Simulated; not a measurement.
# TaC (Fm-3m): modes against biaxial strain in the (111) plane, part 2 of 2

Aim: how do the optical modes of TaC (Fm-3m) shift and split under this strain?

DFT LDA, scalar-relativistic, plane waves, PAW; PAW set soft_1.

So far, pressure (GPa): step 2 (relaxation) -0.0380; step 3 (tight relaxation) 1.2e-4.

The database entry behind the starting cell differs from later determinations by our own check (0.1 to 0.3 % short, probably kX units), so it need not match the best structure at ambient conditions.

### Step 5. Relaxation of a member: biaxial strain of +4 % in the (111) plane

The cell takes a biaxial strain of +4 % in the (111) plane. The strained lengths are held, while the rest of the cell and the atoms relax.

The input, input.yaml:

```yaml
crystal:
  lattice:
    - [-0.0900600058, 2.2050997474, 2.2050997474]
    - [2.2050997474, -0.0900600058, 2.2050997474]
    - [2.2050997474, 2.2050997474, -0.0900600058]
  atoms:
    - { symbol: C, position: [0.5, 0.5, 0.5] }
    - { symbol: Ta, position: [0.0, 0.0, 0.0] }
  conventional_axes: [[-1, 1, 0], [0, -1, 1], [1, 1, 1]]
kpoints:
  mp_grid: { grid: [16, 16, 16] }
hamiltonian:
  xc: lda
  pseudopotentials: { kind: paw, paw: { folder: soft_1 }, xc_functional: pbe }
scf:
  occupations: { method: methfessel_paxton, width: 0.2 }
output:
  forces: true
  stress: true
  eigenvalues: true
relax:
  adjacent_minimum: "off"
  f_tol: 0.001
  max_steps: 60
  cell: { stress_tol: 0.01, fix: [a, b, gamma] }
```

Command:

```console
$ dft run input.yaml --threads 4 --pin off --max-ram 10240MiB --backend cpu --events-out ev --progress --plain --runs-dir out
```

Numbers of over 12 decimals in the logs are rounded to 6 here.

The program printed:

```text
[...]
Crystal: 2 atoms, lattice volume = 22.757 Å³
Basis set: ecut = 420 eV, 447 PW (Γ)
Bands: 13, of which v1, the nominal top of the filled ones, is band 9 counted from 1 (8 counted from 0)
Symmetry: 12 space group operations
[...]
k-points: 417 of 4096
[...]
k-point 416: bands = [... 5 lower, 10.6543, 13.3473, 13.3473, 22.0613, 22.0613, 22.9326, 24.0919, 29.1406]
--- Relaxed structure (5 steps of the walk, 4 accepted, 2 SCFs on fresh bases) ---
[...]
cell:  # Å, volume = 22.5892 Å³
    - [-0.100705, 2.194455, 2.194455]
    - [2.194455, -0.100705, 2.194455]
    - [2.194455, 2.194455, -0.100705]
  atoms:
    - { symbol: C, position: [0.500000, 0.500000, 0.500000] }
    - { symbol: Ta, position: [0, 0, 0] }
[key lines of the parts left out:]
SCF converged after 4 iterations
Free energy (F): -9927.598184 eV
Fermi energy:    19.072530 eV
P = ⅓ Tr σ = -15.8089 GPa (-158.089 kbar)
```

Elapsed: 14 s, on 4 threads of Intel Xeon at 2.70GHz, shared host; peak memory 0.47 GiB.

Step by step:

| step | energy less that of the first step (eV) | largest force component (eV/Å) | pressure (GPa) | volume (Å³) |
| --- | --- | --- | --- | --- |
| 1 | 0.0000 | 0.0000 | -17.97 | 22.76 |
| 2 | 0.0001 | 0.0000 | -13.28 | 22.40 |
| 3 | -0.0022 | 0.0000 | -15.84 | 22.59 |
| 4 | -0.0022 | 0.0000 | -15.81 | 22.59 |
| 5* | -0.0020 | 0.0000 | -15.82 | 22.59 |
| 6 | -0.0020 | 0.0000 | -15.81 | 22.59 |
| 7* | -0.0020 | 0.0000 | -15.81 | 22.59 |

Relaxation steps marked * repeat the geometry before them on a plane-wave basis chosen anew for their cell, so energy and pressure can jump there. Relaxation step 2 was tried and not accepted.

The run keeps the 12 symmetry operations that it works with, so distortions that break them were not tested.

| conventional cell, symmetrised | before | after | change |
| --- | --- | --- | --- |
| a (Å) | 3.246 | 3.246 | +0.0 % |
| b (Å) | 3.246 | 3.246 | +0.0 % |
| c (Å) | 7.483 | 7.427 | -0.7 % |
| volume (Å³/atom) | 11.38 | 11.29 | -0.7 % |

The relaxed structure:

```
C Ta
1.0
    -0.10071    2.19445    2.19445
     2.19445   -0.10071    2.19445
     2.19445    2.19445   -0.10071
C Ta
1 1
Direct
  0.50000 0.50000 0.50000
  0.00000 0.00000 0.00000
```

This step gave:

- pressure: -15.81 GPa
- volume per atom: 11.29 Å³

The forces vanish by symmetry.

Between step 3 and this run (relaxing cell and atoms and strain 4 %) the value for the pressure moves from 1.2e-4 GPa to -15.8 GPa.

### Step 6. Zone-centre modes of the member: biaxial strain of +4 % in the (111) plane

The zone-centre modes follow for biaxial strain of +4 % in the (111) plane.

input.yaml, the sections that differ from step 5:

```yaml
crystal:
  lattice:
    - [-0.1007051182, 2.194454635, 2.194454635]
    - [2.194454635, -0.1007051182, 2.194454635]
    - [2.194454635, 2.194454635, -0.1007051182]
  atoms:
    - { symbol: C, position: [0.5, 0.5, 0.5] }
    - { symbol: Ta, position: [0.0, 0.0, 0.0] }
output:
  eigenvalues: true
phonons:
  method: dfpt
# kpoints, hamiltonian, scf: as in step 5
# relax: removed
```

The program printed:

```text
[...]
Crystal: 2 atoms, lattice volume = 22.589 Å³
Basis set: ecut = 420 eV, 435 PW (Γ), exchange–correlation on 48×48×48 points (8 copies of the dense FFT grid, shifted against one another)
Bands: 13, of which v1, the nominal top of the filled ones, is band 9 counted from 1 (8 counted from 0)
Symmetry: 12 space group operations
k-points: 1098 of 4096 (irreducible under 2 space group operations, time reversal used)
[...]
SCF iter   1: F=—  HF=-9928.456106 eV  |F-HF|=—  |Δ(HF+E_count)|=         —  Δρ=1.02e-1  dr2=3.40e0  ethr=3.10e-3  ⟨swp⟩=5.0  Hψ=154422  notcnv=0
[...]
SCF iter   9: F=-9927.598184 eV  HF=-9927.598184 eV  |F-HF|=3.64e-12  |Δ(HF+E_count)|=  1.82e-12  S|Δr|=    0.00e0  Δρ=5.20e-8  dr2=4.82e-13  ethr=1.00e-12  ⟨swp⟩=4.9  Hψ=54176  notcnv=0
SCF 1 converged in 9 iterations: F = -9927.598184 eV  dr2 = 4.82e-13
[...]
SCF converged after 9 iterations
[...]
Free energy (F): -9927.598184 eV
[...]
Internal energy: -9927.598792 eV  (E = F + TS)
E sigma→0 (E₀):  -9927.598336 eV
Entropy (-TS):   0.000609 eV (0.304 meV/atom)
Fermi energy:    19.072529 eV
[...]
--- Band table (eV; the first three rows and the last of 1098) ---
  k-point 0: bands = [... 5 lower, 17.4051, 17.4051, 18.4091, 18.5104, 18.5104, 18.9837, 19.7780, 19.7780, ... 4 higher]
  k-point 1: bands = [... 5 lower, 16.9475, 17.1825, 17.9593, 18.1888, 18.5876, 18.9700, 20.5248, 20.6285, ... 4 higher]
  k-point 2: bands = [... 5 lower, 16.0134, 16.4454, 17.0969, 18.2445, 18.7622, 19.4117, 21.8047, 21.8883, ... 4 higher]
  k-point 1097: bands = [... 5 lower, 10.6543, 13.3473, 13.3473, 22.0613, 22.0613, 22.9326, 24.0919, 29.1406, ... 4 higher]
[...]
ASR residual: 3.112e-5 → 0.000e0 eV/Å²; symmetrization residual: 1.600e-6 eV/Å²
  ASR residual per site (eV/Å²): 3.11e-5 2.83e-5
  Γ frequencies (cm⁻¹): 0.00 0.00 0.00 506.71 506.71 527.62
[...]
```

Wall time 24 s (4 threads); peak memory 1.3 GiB; 82 s of CPU time.

This step gave:

```yaml
sum_rule_residual_before_enforcement: 3.11e-5 eV/Å²
point_group: -3m
highest_optical_mode_at_the_zone_centre_no_lo_to_term: 527.6 cm⁻¹
lowest_optical_zone_centre_mode: 506.7 cm⁻¹
```

Patterns of degenerate modes are one choice out of their space. Modes at Γ, with each element's share of the kinetic energy:

| mode | frequency (cm⁻¹) | symmetry | C % | Ta % |
| --- | --- | --- | --- | --- |
| 1 | 0.0 | acoustic | 6 | 94 |
| 2 | 0.0 | acoustic | 6 | 94 |
| 3 | 0.0 | acoustic | 6 | 94 |
| 4 | 506.7 | Eu | 94 | 6 |
| 5 | 506.7 | Eu | 94 | 6 |
| 6 | 527.6 | A2u | 94 | 6 |

The lowest optical mode is real, 507 cm⁻¹, and the highest lies at 527.6 cm⁻¹.

### Step 7. A member of the series: biaxial strain of -4 % in the (111) plane

The cell takes a biaxial strain of -4 % in the (111) plane. The strained lengths are held, while the rest of the cell and the atoms relax.

input.yaml, the sections that differ from step 6:

```yaml
crystal:
  lattice:
    - [0.0920917107, 2.2107007136, 2.2107007136]
    - [2.2107007136, 0.0920917107, 2.2107007136]
    - [2.2107007136, 2.2107007136, 0.0920917107]
  atoms:
    - { symbol: C, position: [0.5, 0.5, 0.5] }
    - { symbol: Ta, position: [0.0, 0.0, 0.0] }
  conventional_axes: [[-1, 1, 0], [0, -1, 1], [1, 1, 1]]
output:
  forces: true
  stress: true
  eigenvalues: true
relax:
  adjacent_minimum: "off"
  f_tol: 0.001
  max_steps: 60
  cell: { stress_tol: 0.01, fix: [a, b, gamma] }
# kpoints, hamiltonian, scf: as in step 6
# phonons: removed
```

The program printed:

```text
[...]
Crystal: 2 atoms, lattice volume = 20.259 Å³
Basis set: ecut = 420 eV, 387 PW (Γ)
Bands: 13, of which v1, the nominal top of the filled ones, is band 9 counted from 1 (8 counted from 0)
Symmetry: 12 space group operations
[...]
k-points: 417 of 4096
[...]
k-point 416: bands = [... 5 lower, 11.9871, 15.9253, 15.9253, 23.9510, 23.9510, 24.9261, 27.4890, 31.6240]
--- Relaxed structure (5 steps of the walk, 5 accepted, 2 SCFs on fresh bases) ---
[...]
cell:  # Å, volume = 20.4312 Å³
    - [0.104895, 2.223504, 2.223504]
    - [2.223504, 0.104895, 2.223504]
    - [2.223504, 2.223504, 0.104895]
  atoms:
    - { symbol: C, position: [0.500000, 0.500000, 0.500000] }
    - { symbol: Ta, position: [0, 0, 0] }
[key lines of the parts left out:]
SCF converged after 3 iterations
Free energy (F): -9927.572862 eV
Fermi energy:    21.253689 eV
P = ⅓ Tr σ = 20.6764 GPa (206.764 kbar)
```

The job ended after 13 s (4 threads; peak memory 0.47 GiB).

The steps of the relaxation:

| step | energy less that of the first step (eV) | largest force component (eV/Å) | pressure (GPa) | volume (Å³) |
| --- | --- | --- | --- | --- |
| 1 | 0.0000 | 0.0000 | 24.41 | 20.26 |
| 2 | -0.0017 | 0.0000 | 18.65 | 20.53 |
| 3 | -0.0028 | 0.0000 | 20.64 | 20.43 |
| 4 | -0.0028 | 0.0000 | 20.68 | 20.43 |
| 5* | -0.0031 | 0.0000 | 20.70 | 20.43 |
| 6 | -0.0031 | 0.0000 | 20.68 | 20.43 |
| 7* | -0.0031 | 0.0000 | 20.68 | 20.43 |

Relaxation steps marked * repeat the geometry before them on a plane-wave basis chosen anew for their cell, so energy and pressure can jump there.

The run keeps the 12 symmetry operations that it works with, so distortions that break them were not tested.

| conventional cell, symmetrised | before | after | change |
| --- | --- | --- | --- |
| a (Å) | 2.996 | 2.996 | -0.0 % |
| b (Å) | 2.996 | 2.996 | -0.0 % |
| c (Å) | 7.818 | 7.884 | +0.9 % |
| volume (Å³/atom) | 10.13 | 10.22 | +0.9 % |

Final coordinates:

```
C Ta
1.0
     0.10489    2.22350    2.22350
     2.22350    0.10489    2.22350
     2.22350    2.22350    0.10489
C Ta
1 1
Direct
  0.50000 0.50000 0.50000
  0.00000 0.00000 0.00000
```

Numbers from this step:

```yaml
pressure: 20.68 GPa
volume_per_atom: 10.22 Å³
```

The forces vanish by symmetry.

Between step 5 and this run (strain -4 %) the value for the pressure moves from -15.8 GPa to 20.7 GPa.

### Step 8. Zone-centre modes of the member: biaxial strain of -4 % in the (111) plane

The zone-centre modes follow for biaxial strain of -4 % in the (111) plane.

input.yaml, the sections that differ from step 7:

```yaml
crystal:
  lattice:
    - [0.1048946052, 2.2235036081, 2.2235036081]
    - [2.2235036081, 0.1048946052, 2.2235036081]
    - [2.2235036081, 2.2235036081, 0.1048946052]
  atoms:
    - { symbol: C, position: [0.5, 0.5, 0.5] }
    - { symbol: Ta, position: [0.0, 0.0, 0.0] }
output:
  eigenvalues: true
phonons:
  method: dfpt
# kpoints, hamiltonian, scf: as in step 7
# relax: removed
```

The program printed:

```text
[...]
Crystal: 2 atoms, lattice volume = 20.431 Å³
Basis set: ecut = 420 eV, 399 PW (Γ), exchange–correlation on 48×48×48 points (8 copies of the dense FFT grid, shifted against one another)
Bands: 13, of which v1, the nominal top of the filled ones, is band 9 counted from 1 (8 counted from 0)
Symmetry: 12 space group operations
k-points: 1098 of 4096 (irreducible under 2 space group operations, time reversal used)
[...]
k-point 2: bands = [... 5 lower, 18.2035, 18.3431, 18.9902, 20.0172, 20.7219, 21.6888, 24.4743, 24.5614, ... 4 higher]
  k-point 1097: bands = [... 5 lower, 11.9871, 15.9253, 15.9253, 23.9510, 23.9510, 24.9261, 27.4890, 31.6240, ... 4 higher]
[...]
ASR residual: 4.907e-5 → 0.000e0 eV/Å²; symmetrization residual: 8.569e-7 eV/Å²
  ASR residual per site (eV/Å²): 4.91e-5 2.86e-5
  Γ frequencies (cm⁻¹): 0.00 0.00 0.00 617.95 627.31 627.31
[...]
[key lines of the parts left out:]
SCF converged after 8 iterations
Free energy (F): -9927.572863 eV
Fermi energy:    21.253689 eV
```

The job ended after 24 s (4 threads; peak memory 1.2 GiB; 82 s of CPU time).

Numbers from this step:

| Quantity | Value |
| --- | --- |
| sum-rule residual before enforcement | 4.91e-5 eV/Å² |
| highest optical mode at the zone centre (no LO-TO term) | 627.3 cm⁻¹ |
| lowest optical zone-centre mode | 618.0 cm⁻¹ |

Patterns of degenerate modes are one choice out of their space. The modes at Γ (shares of kinetic energy by element, %):

| mode | frequency (cm⁻¹) | symmetry | C % | Ta % |
| --- | --- | --- | --- | --- |
| 1 | 0.0 | acoustic | 6 | 94 |
| 2 | 0.0 | acoustic | 6 | 94 |
| 3 | 0.0 | acoustic | 6 | 94 |
| 4 | 618.0 | A2u | 94 | 6 |
| 5 | 627.3 | Eu | 94 | 6 |
| 6 | 627.3 | Eu | 94 | 6 |

The lowest optical mode is real, 618 cm⁻¹, and the highest lies at 627.3 cm⁻¹.

### Step 9. The series together

The members are set side by side, also those not shown above.

Stress is positive in compression; energies are extrapolated to zero smearing, and E0 is that at rest; the edges not held and the atoms are relaxed in each cell; all runs use 16×16×16 k points and Methfessel-Paxton smearing of 0.2 eV. State of the crystal along the series:

| strain (%) | in-plane stress (GPa) | free strain along [111] (%) | E - E0 (meV/atom) |
| --- | --- | --- | --- |
| -4 | 31.02 | 3.13 | 80.89 |
| -3 | 22.85 | 2.259 | 44.97 |
| -2 | 14.91 | 1.456 | 19.69 |
| -1 | 7.239 | 0.7124 | 4.825 |
| 0 | 1.19e-4 | 0 | 0 |
| 1 | -6.703 | -0.7065 | 4.557 |
| 2 | -12.9 | -1.409 | 17.86 |
| 3 | -18.55 | -2.121 | 39.27 |
| 4 | -23.71 | -2.845 | 68.08 |

Optical modes are counted from below at rest and tracked from member to member by their patterns, and modes that stay within 0.3 cm⁻¹ of each other stand once; labels, where given, are those at rest; the edges not held and the atoms are relaxed in each cell; all runs use 16×16×16 k points and Methfessel-Paxton smearing of 0.2 eV. Optical modes along the series:

| strain (%) | optical mode 1 T1u, doublet (cm⁻¹) | optical mode 2 T1u, singlet (cm⁻¹) |
| --- | --- | --- |
| -4 | 627.3 | 618 |
| -3 | 616.6 | 606.8 |
| -2 | 603.9 | 596 |
| -1 | 589.7 | 585.3 |
| 0 | 574.3 | 574.3 |
| 1 | 558.1 | 562.8 |
| 2 | 541.3 | 551.1 |
| 3 | 524.1 | 539.4 |
| 4 | 506.7 | 527.6 |

Value and slope at zero strain of a cubic (a lower polynomial where under five rows exist) through the rows within 2 % of rest. Slopes at rest:

| mode | frequency (cm⁻¹) | shift per percent of strain (cm⁻¹) | shift per GPa of compressive stress (cm⁻¹) |
| --- | --- | --- | --- |
| optical mode 1 T1u, doublet | 574.3 | -15.81 | 2.27 |
| optical mode 2 T1u, singlet | 574.3 | -11.24 | 1.61 |

### Step 10. Outcome

```yaml
members: 9
highest_optical_mode_at_the_zone_centre_no_lo_to_term_at_rest: 574.3 cm⁻¹
biaxial_modulus_in_the_111_plane: 698 GPa
optical_mode_1_t1u_doublet_shift_per_percent: -15.81 cm⁻¹
optical_mode_2_t1u_singlet_shift_per_percent: -11.24 cm⁻¹
```

What this shows: The stress changes by 6.98 GPa for each percent, a biaxial modulus of 698 GPa in the (111) plane. For each percent the free edge responds with -0.71 %. The strain lowers the symmetry: the level at 574.3 cm⁻¹ splits, into 627.3 and 618.0 cm⁻¹ at -4 %. The fastest shift in the table of slopes is -15.8 cm⁻¹ for each percent (optical mode 1 T1u, doublet), or 2.3 cm⁻¹ for each GPa of compressive stress. For small strain, the measured shift of a line that Raman or infrared light can see, divided by its slope, estimates the stress, if the state of stress is of this kind. These are harmonic frequencies at zero temperature: anharmonic shifts, linewidths and thermal expansion are left out. Spin-orbit coupling is left out, which can matter for the heavy elements here. With no gap, or one that is small against the smearing, the frequencies hang on the k mesh and the smearing, most of all near Kohn anomalies. The runs are without spin polarisation, although the cell has an odd electron count. The PAW files were made for PBE; the program adapts parts of them to the functional of the run, but their partial waves stay those of PBE, an approximation that was not tested in this session. Only the zone centre was solved, so an instability at another wavevector cannot show here.

[Logs are printed without paths, hosts, clocks, repeated set-up lines and the standing remarks that a program may print on its own settings, such as how far it seeks lower states.]

[Hosts, paths, dates, database ids (printed as entryN), source tags and the programs' standing remarks are cut or masked in the printed files.]
